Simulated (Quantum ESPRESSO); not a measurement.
# CsPbBr3 (Pm-3m): potentials for phonons, part 3 of 3

Wanted: the same phonon run on CsPbBr3 (Pm-3m) at several levels.

Quantum ESPRESSO 7.5; DFT LDA, scalar-relativistic, plane waves, PseudoDojo norm-conserving pseudopotentials.

So far. Step 6 (Zone-centre analysis): The rule moves no optical mode by more than 0.1 cm⁻¹. Step 7 (The LO-TO splitting (1 0 0)): The field moves 3 modes; the highest of them now lies at 173 cm⁻¹, where the highest that moved away lay at 114.

### 8. Relaxation, LDA, JTH PAW

Each level has its own equilibrium cell, and frequencies belong to that cell.

The potential files change with the level, under the same file names as before.

This step: DFT LDA, scalar-relativistic, plane waves, JTH PAW pseudopotentials (Quantum ESPRESSO 7.5).

relax.in reads:

```
&CONTROL
  calculation   = 'vc-relax'
  prefix        = 'x'
  outdir        = './tmp'
  pseudo_dir    = './pseudo'
  tprnfor       = .true.
  tstress       = .true.
  forc_conv_thr = 2.0d-05
  etot_conv_thr = 1.0d-07
  nstep         = 40
/
&SYSTEM
  ibrav       = 1
  celldm(1)   = 10.92422132
  nat         = 5
  ntyp        = 3
  ecutwfc     = 48
  ecutrho     = 240.0
  occupations = 'fixed'
  nbnd        = 24
/
&ELECTRONS
  conv_thr         = 1.0d-11
  mixing_beta      = 0.7
  electron_maxstep = 100
/
&IONS
/
&CELL
  press_conv_thr = 0.2
/
ATOMIC_SPECIES
 Cs    132.9055  Cs.upf
 Pb    207.2000  Pb.upf
 Br     79.9040  Br.upf
ATOMIC_POSITIONS crystal
 Cs     0.000000000   0.000000000   0.000000000
 Pb     0.500000000   0.500000000   0.500000000
 Br     0.000000000   0.500000000   0.500000000
 Br     0.500000000   0.000000000   0.500000000
 Br     0.500000000   0.500000000   0.000000000
K_POINTS automatic
 4 4 4 0 0 0
```

Launch:

```console
$ OMP_NUM_THREADS=1 mpirun -n 4 pw.x -nk 4 -in relax.in > relax.out
```

What it wrote:

```text
[banners, grids, parts of the stress and lines that vanish by symmetry left out]
[banner, memory and clock lines left out]
Program PWSCF v.7.5

[...]
kinetic-energy cutoff     =      48.0000  Ry
     charge density cutoff     =     240.0000  Ry
     scf convergence threshold =      1.0E-11
[...]
energy convergence thresh.=      1.0E-07
     force convergence thresh. =      2.0E-05
     press convergence thresh. =      2.0E-01
     Exchange-correlation= SLA PW NOGX NOGC
                           (   1   4   0   0   0   0   0)
[...]
48 Sym. Ops., with inversion, found
[...]
number of k points=    10
[...]
End of self-consistent calculation
[...]
highest occupied, lowest unoccupied level (ev):     4.0531    5.2340
!    total energy              =   -1845.19889256 Ry
[...]
convergence has been achieved in  12 iterations
[...]
press convergence thresh. =      2.0E-01
     Exchange-correlation= SLA PW NOGX NOGC
                           (   1   4   0   0   0   0   0)
[...]
48 Sym. Ops., with inversion, found
[...]
number of k points=    10
[...]
End of self-consistent calculation
[...]
highest occupied, lowest unoccupied level (ev):     4.1243    5.2837
!    total energy              =   -1845.19885880 Ry
[...]
convergence has been achieved in  14 iterations
[...]
atom    1 type  1   force =     0.00000000    0.00000000    0.00000000
     atom    2 type  2   force =     0.00000000    0.00000000    0.00000000
     atom    3 type  3   force =     0.00000000    0.00000000    0.00000000
     atom    4 type  3   force =     0.00000000    0.00000000    0.00000000
     atom    5 type  3   force =     0.00000000    0.00000000    0.00000000
     Total force =     0.000000     Total SCF correction =     0.000000
[...]
total   stress  (Ry/bohr**3)                   (kbar)     P=        0.01
[...]
XML data file, charge density, pseudopotentials, collected wavefunctions
```

Run time: 1.9 min. Hardware: 4 MPI ranks of Arm Neoverse V2, shared host.

Relaxation path:

```
step  energy less that of the first step (eV)  largest force (eV/Å)  pressure (GPa)  volume (Å³)
   1                                   0.0000                0.0000           -0.12       193.19
   2                                  -0.0001                0.0000           -0.11       193.07
   3                                  -0.0002                0.0000           -0.08       192.89
   4                                  -0.0003                0.0000           -0.05       192.63
   5                                  -0.0003                0.0000            0.00       192.28
   6                                  -0.0003                0.0000            0.00       192.28
   7                                   0.0005                0.0000            0.00       192.28
```

```csv
"conventional cell, symmetrised",before,after,change
a (Å),5.781,5.772,-0.2 %
b (Å),5.781,5.772,-0.2 %
c (Å),5.781,5.772,-0.2 %
volume (Å³/atom),38.64,38.46,-0.5 %
```

Final coordinates:

```xyz
5
Lattice="5.7718 0.0000 0.0000 0.0000 5.7718 0.0000 0.0000 0.0000 5.7718" Properties=species:S:1:pos:R:3 pbc="T T T"
Cs    0.0000    0.0000    0.0000
Pb    2.8859    2.8859    2.8859
Br    0.0000    2.8859    2.8859
Br    2.8859    0.0000    2.8859
Br    2.8859    2.8859    0.0000
```

Numbers from this step:

* volume per atom: 38.46 Å³
* pressure: 0.001 GPa
* gap on the k-mesh: 1.159 eV

The volume changes by -0.5 % from the cell with which this run began.

### 9. Ground state, LDA, JTH PAW

scf.in reads:

```
&CONTROL
  calculation = 'scf'
  prefix      = 'x'
  outdir      = './tmp'
  pseudo_dir  = './pseudo'
  tprnfor     = .true.
  tstress     = .true.
/
&SYSTEM
  ibrav       = 1
  celldm(1)   = 10.90712708
  nat         = 5
  ntyp        = 3
  ecutwfc     = 40.0
  ecutrho     = 200.0
  occupations = 'fixed'
  nbnd        = 24
/
&ELECTRONS
  conv_thr         = 1.0d-12
  mixing_beta      = 0.7
  electron_maxstep = 100
/
ATOMIC_SPECIES
 Cs    132.9055  Cs.upf
 Pb    207.2000  Pb.upf
 Br     79.9040  Br.upf
ATOMIC_POSITIONS crystal
 Cs     0.000000000   0.000000000   0.000000000
 Pb     0.500000000   0.500000000   0.500000000
 Br     0.000000000   0.500000000   0.500000000
 Br     0.500000000   0.000000000   0.500000000
 Br     0.500000000   0.500000000   0.000000000
K_POINTS automatic
 4 4 4 0 0 0
```

Launch:

```console
$ OMP_NUM_THREADS=1 mpirun -n 4 pw.x -nk 4 -in scf.in > scf.out
```

What it wrote:

```text
[banners, grids, parts of the stress and lines that vanish by symmetry left out]
[banner, memory and clock lines left out]
Program PWSCF v.7.5

[...]
kinetic-energy cutoff     =      40.0000  Ry
     charge density cutoff     =     200.0000  Ry
     scf convergence threshold =      1.0E-12
[...]
Exchange-correlation= SLA PW NOGX NOGC
                           (   1   4   0   0   0   0   0)
[...]
48 Sym. Ops., with inversion, found
[...]
number of k points=    10
[...]
End of self-consistent calculation
[...]
highest occupied, lowest unoccupied level (ev):     4.1245    5.2839
!    total energy              =   -1845.19587559 Ry
[...]
convergence has been achieved in  13 iterations
[...]
atom    1 type  1   force =     0.00000000    0.00000000    0.00000000
     atom    2 type  2   force =     0.00000000    0.00000000    0.00000000
     atom    3 type  3   force =     0.00000000    0.00000000    0.00000000
     atom    4 type  3   force =     0.00000000    0.00000000    0.00000000
     atom    5 type  3   force =     0.00000000    0.00000000    0.00000000
     Total force =     0.000000     Total SCF correction =     0.000000
[...]
total   stress  (Ry/bohr**3)                   (kbar)     P=       -0.05
[...]
XML data file, charge density, pseudopotentials, collected wavefunctions
```

Wall time 15 s (4 MPI ranks).

Read from the output:

```yaml
pressure: -0.005 GPa
```

### 10. Zone-centre response, LDA, JTH PAW

It starts from a fresh copy of the ground state of step 9.

ph.in reads:

```
phonons
&INPUTPH
  prefix = 'x'
  outdir = './tmp'
  fildyn = 'g.dyn'
  tr2_ph = 1.0d-18
  epsil  = .true.
/
0.000000000000 0.000000000000 0.000000000000
```

Launch:

```console
$ OMP_NUM_THREADS=1 mpirun -n 4 ph.x -nk 4 -in ph.in > ph.out
```

What it wrote:

```text
[banners, grids, parts of the stress and lines that vanish by symmetry left out]
[banner, memory and clock lines left out]
Program PHONON v.7.5

[...]
Exchange-correlation= PW
                           (   1   4   0   0   0   0   0)
[...]
kinetic-energy cut-off    =      40.0000  Ry
     charge density cut-off    =     200.0000  Ry
     convergence threshold     =      1.0E-18
[...]
Exchange-correlation= PW
                           (   1   4   0   0   0   0   0)
[...]
q = (   0.0000000   0.0000000   0.0000000 )
     49 Sym.Ops. (with q -> -q+G )
     G cutoff =  602.6859  (  62093 G-vectors)     FFT grid: ( 50, 50, 50)
     G cutoff =  482.1487  (  44299 G-vectors)  smooth grid: ( 45, 45, 45)
     number of k points=    10
[...]
Mode symmetry, O_h (m-3m)  point group:
[...]
Dielectric constant
[...]
End of electric fields calculation
          Dielectric constant in cartesian axis
[...]
freq (    2) =      -0.807499 [THz] =     -26.935275 [cm-1]
     freq (    3) =      -0.807499 [THz] =     -26.935275 [cm-1]
     freq (    4) =      -0.702001 [THz] =     -23.416243 [cm-1]
     freq (    5) =      -0.702001 [THz] =     -23.416243 [cm-1]
     freq (    6) =      -0.702001 [THz] =     -23.416243 [cm-1]
     freq (    7) =       0.087721 [THz] =       2.926048 [cm-1]
     freq (    8) =       0.087721 [THz] =       2.926048 [cm-1]
     freq (    9) =       0.087721 [THz] =       2.926048 [cm-1]
     freq (   10) =       0.712048 [THz] =      23.751371 [cm-1]
     freq (   11) =       0.712048 [THz] =      23.751371 [cm-1]
     freq (   12) =       0.712048 [THz] =      23.751371 [cm-1]
     freq (   13) =       3.421745 [THz] =     114.137122 [cm-1]
     freq (   14) =       3.421745 [THz] =     114.137122 [cm-1]
     freq (   15) =       3.421745 [THz] =     114.137122 [cm-1]
[...]
Mode symmetry, O_h (m-3m)  point group:
     freq (   1-   3) =        -26.9  [cm-1]   --> T_1u G_15  G_4- I
     freq (   4-   6) =        -23.4  [cm-1]   --> T_2u G_25  G_5-
     freq (   7-   9) =          2.9  [cm-1]   --> T_1u G_15  G_4- I
     freq (  10-  12) =         23.8  [cm-1]   --> T_1u G_15  G_4- I
     freq (  13-  15) =        114.1  [cm-1]   --> T_1u G_15  G_4- I
```

It took 9.4 min on 4 MPI ranks.

This step gave:

* miss of the charge sum rule: 1.132 e
* largest acoustic frequency at the zone centre before the sum rule: 2.93 cm⁻¹
* highest optical zone-centre mode (no LO-TO term): 114.1 cm⁻¹
* lowest optical zone-centre mode: -26.94 cm⁻¹
* mean high-frequency dielectric constant: 7.940
* largest Born charge in size (third of the trace): 4.329 e

Born charge (rows field, columns displacement), before the sum rule (e), principal values of the symmetric part by kind of site:

```
atom  atoms with these values    low  middle   high   mean
 Cs1                        1   1.31    1.31   1.31   1.31
 Pb2                        1   4.33    4.33   4.33   4.33
 Br3                        3  -6.03   -0.37  -0.37  -2.26
```

In full for Pb2:

```
4.33 0.00 0.00
0.00 4.33 0.00
0.00 0.00 4.33
```

The acoustic modes at Γ come out as far as 2.9 cm⁻¹ from zero, where they should vanish, a small numerical error; the Born charges miss their sum rule by 1.1 e, too much: mesh or cutoff is short for the field response. The lowest optical mode is imaginary, 27i cm⁻¹, an instability at this level and on this k mesh.

### 11. Zone-centre analysis, LDA, JTH PAW

dynmat.in reads:

```
&INPUT
  fildyn = 'g.dyn'
  asr    = 'simple'
  fileig = 'dynmat.eig'
  lperm  = .true.
/
```

Launch:

```console
$ dynmat.x -in dynmat.in > dynmat.out
```

What it wrote:

```text
[banners, grids, parts of the stress and lines that vanish by symmetry left out]
[banner, memory and clock lines left out]
Program DYNMAT v.7.5

     Reading Dynamical Matrix from file g.dyn
     ...Force constants read
     ...epsilon and Z* read
     A direction for q was not specified:TO-LO splitting will be absent

     Polarizability (A^3 units)
     multiply by 0.301816 for Clausius-Mossotti correction
       106.187474    0.000000    0.000000
         0.000000  106.187474    0.000000
[...]
IR activities are in (D/A)^2/amu units

# mode   [cm-1]    [THz]      IR
    1    -27.26   -0.8173    0.2915
    2    -27.26   -0.8173    0.2915
[...]
14    114.17    3.4229   11.9804
   15    114.17    3.4229   11.9804

Electronic dielectric permittivity tensor (relative, adimensional)
[...]
... with zone-center polar mode contributions
[...]
-0.000000   22.034387    0.000000
         0.000000    0.000000   22.034387

[end of the log left out, with the tail of the file of modes that dynmat.x writes under the same name]
```

Wall time 0.47 s (1 thread).

This step gave:

| Quantity | Value |
| --- | --- |
| highest optical zone-centre mode (no LO-TO term) | 114.2 cm⁻¹ |
| lowest optical zone-centre mode | -27.26 cm⁻¹ |

Unit eigenvectors of the mass-weighted matrix after the sum rule; no LO-TO term. Modes at Γ, with each element's share of the kinetic energy (negative means imaginary):

| mode | frequency (cm⁻¹) | Cs % | Pb % | Br % |
| --- | --- | --- | --- | --- |
| 1 | -27.3 | 34 | 4 | 63 |
| 2 | -27.3 | 34 | 4 | 63 |
| 3 | -27.3 | 34 | 4 | 63 |
| 4 | -23.7 | 0 | 0 | 100 |
| 5 | -23.7 | 0 | 0 | 100 |
| 6 | -23.7 | 0 | 0 | 100 |
| 7 | 0.0 | 23 | 36 | 41 |
| 8 | 0.0 | 23 | 36 | 41 |
| 9 | 0.0 | 23 | 36 | 41 |
| 10 | 23.5 | 43 | 37 | 20 |
| 11 | 23.5 | 43 | 37 | 20 |
| 12 | 23.5 | 43 | 37 | 20 |
| 13 | 114.2 | 0 | 24 | 76 |
| 14 | 114.2 | 0 | 24 | 76 |
| 15 | 114.2 | 0 | 24 | 76 |

With LDA and JTH PAW the highest optical mode lies at 114 cm⁻¹, -0.2 % from the first level, in a cell 0.5 % smaller.

### 12. The ladder

Simple sum rule. Levels:

| functional | potentials | ecutwfc (Ry) | k mesh | volume (Å³/atom) | pressure (GPa) | gap (eV) | optical mode 1 (cm⁻¹) | optical mode 2 (cm⁻¹) | optical mode 3 (cm⁻¹) | optical mode 4 (cm⁻¹) | optical mode 5 (cm⁻¹) | optical mode 6 (cm⁻¹) | optical mode 7 (cm⁻¹) | optical mode 8 (cm⁻¹) | optical mode 9 (cm⁻¹) | optical mode 10 (cm⁻¹) | optical mode 11 (cm⁻¹) | optical mode 12 (cm⁻¹) | mean ε∞ | CPU time (s) |
| --- | --- | --- | --- | --- | --- | --- | --- | --- | --- | --- | --- | --- | --- | --- | --- | --- | --- | --- | --- | --- |
| LDA | PseudoDojo norm-conserving | 56 | 4x4x4 | 38.64 | 0 | 1.19 | -28.02 | -28.02 | -28.02 | -23.62 | -23.62 | -23.62 | 24.25 | 24.25 | 24.25 | 114.4 | 114.4 | 114.4 | 7.696 | 3156 |
| LDA | JTH PAW | 40 | 4x4x4 | 38.46 | -0.01 | 1.159 | -27.26 | -27.26 | -27.26 | -23.69 | -23.69 | -23.69 | 23.47 | 23.47 | 23.47 | 114.2 | 114.2 | 114.2 | 7.94 | 2307 |

### 13. What came out

```yaml
space_group_after_relaxation: Pm-3m
volume_per_atom: 38.6 Å³
gap_on_the_k_mesh: 1.19 eV
highest_optical_zone_centre_mode_no_lo_to_term: 114.4 cm⁻¹
lowest_optical_zone_centre_mode: -28.0 cm⁻¹
highest_mode_moved_by_the_lo_to_term_probably_not_converged_in_the_k_mesh: 173.3 cm⁻¹
mean_high_frequency_dielectric_constant_probably_not_converged_in_the_k_mesh: 7.70
largest_born_charge_in_size_third_of_the_trace_probably_not_converged_in_the_k_mesh: 4.35 e
imaginary_optical_modes_at_the_zone_centre_first_level_no_q_mesh_in_this_session: yes
highest_listed_optical_mode_lda_with_pseudodojo_nc: 114.4 cm⁻¹
highest_listed_optical_mode_lda_with_jth_paw: 114.2 cm⁻¹
```

Counted from their means, the levels span 0.5 % in volume and 0.2 % in the highest listed mode, with one functional throughout. Left out of this account: PBE+D3(BJ) with GBRV ultrasoft, since its response did not finish; PBE with PseudoDojo NC, since its response did not finish; PBEsol with PseudoDojo NC, since its response did not finish; Wu-Cohen GGA with GBRV ultrasoft, since its response did not finish; vdW-DF-cx with GBRV ultrasoft, since its response did not finish. What is said of the levels holds for those shown. At the LDA level the optical modes of CsPbBr3 (Pm-3m) at the zone centre (no LO-TO term) run from 28i to 114 cm⁻¹, so the structure is a saddle point, with 6 modes beyond 10i cm⁻¹ there. Along the directions run, the highest mode that the macroscopic field moves lies at 173 cm⁻¹. The Born charges miss their sum rule by 1.0 e, a sign that the k mesh or the cutoff is short for the field response. Every level has imaginary optical modes at the zone centre. ε∞, the Born charges and what follows from them are probably not converged in the k mesh. Of the 12 optical modes, 9 are infrared active alone and 3 are silent. These are harmonic frequencies at zero temperature: anharmonic shifts and linewidths and thermal expansion are left out. Spin-orbit coupling is left out, which can matter for the heavy elements here.

[Host names and launcher messages were left out of these logs when they were recorded.]

[Logs are printed without paths, hosts, clocks, repeated set-up lines and the standing remarks that a program may print on its own settings, such as how far it seeks lower states.]

[Hosts, paths, dates, database ids (printed as entryN), source tags and the programs' standing remarks are cut or masked in the printed files.]
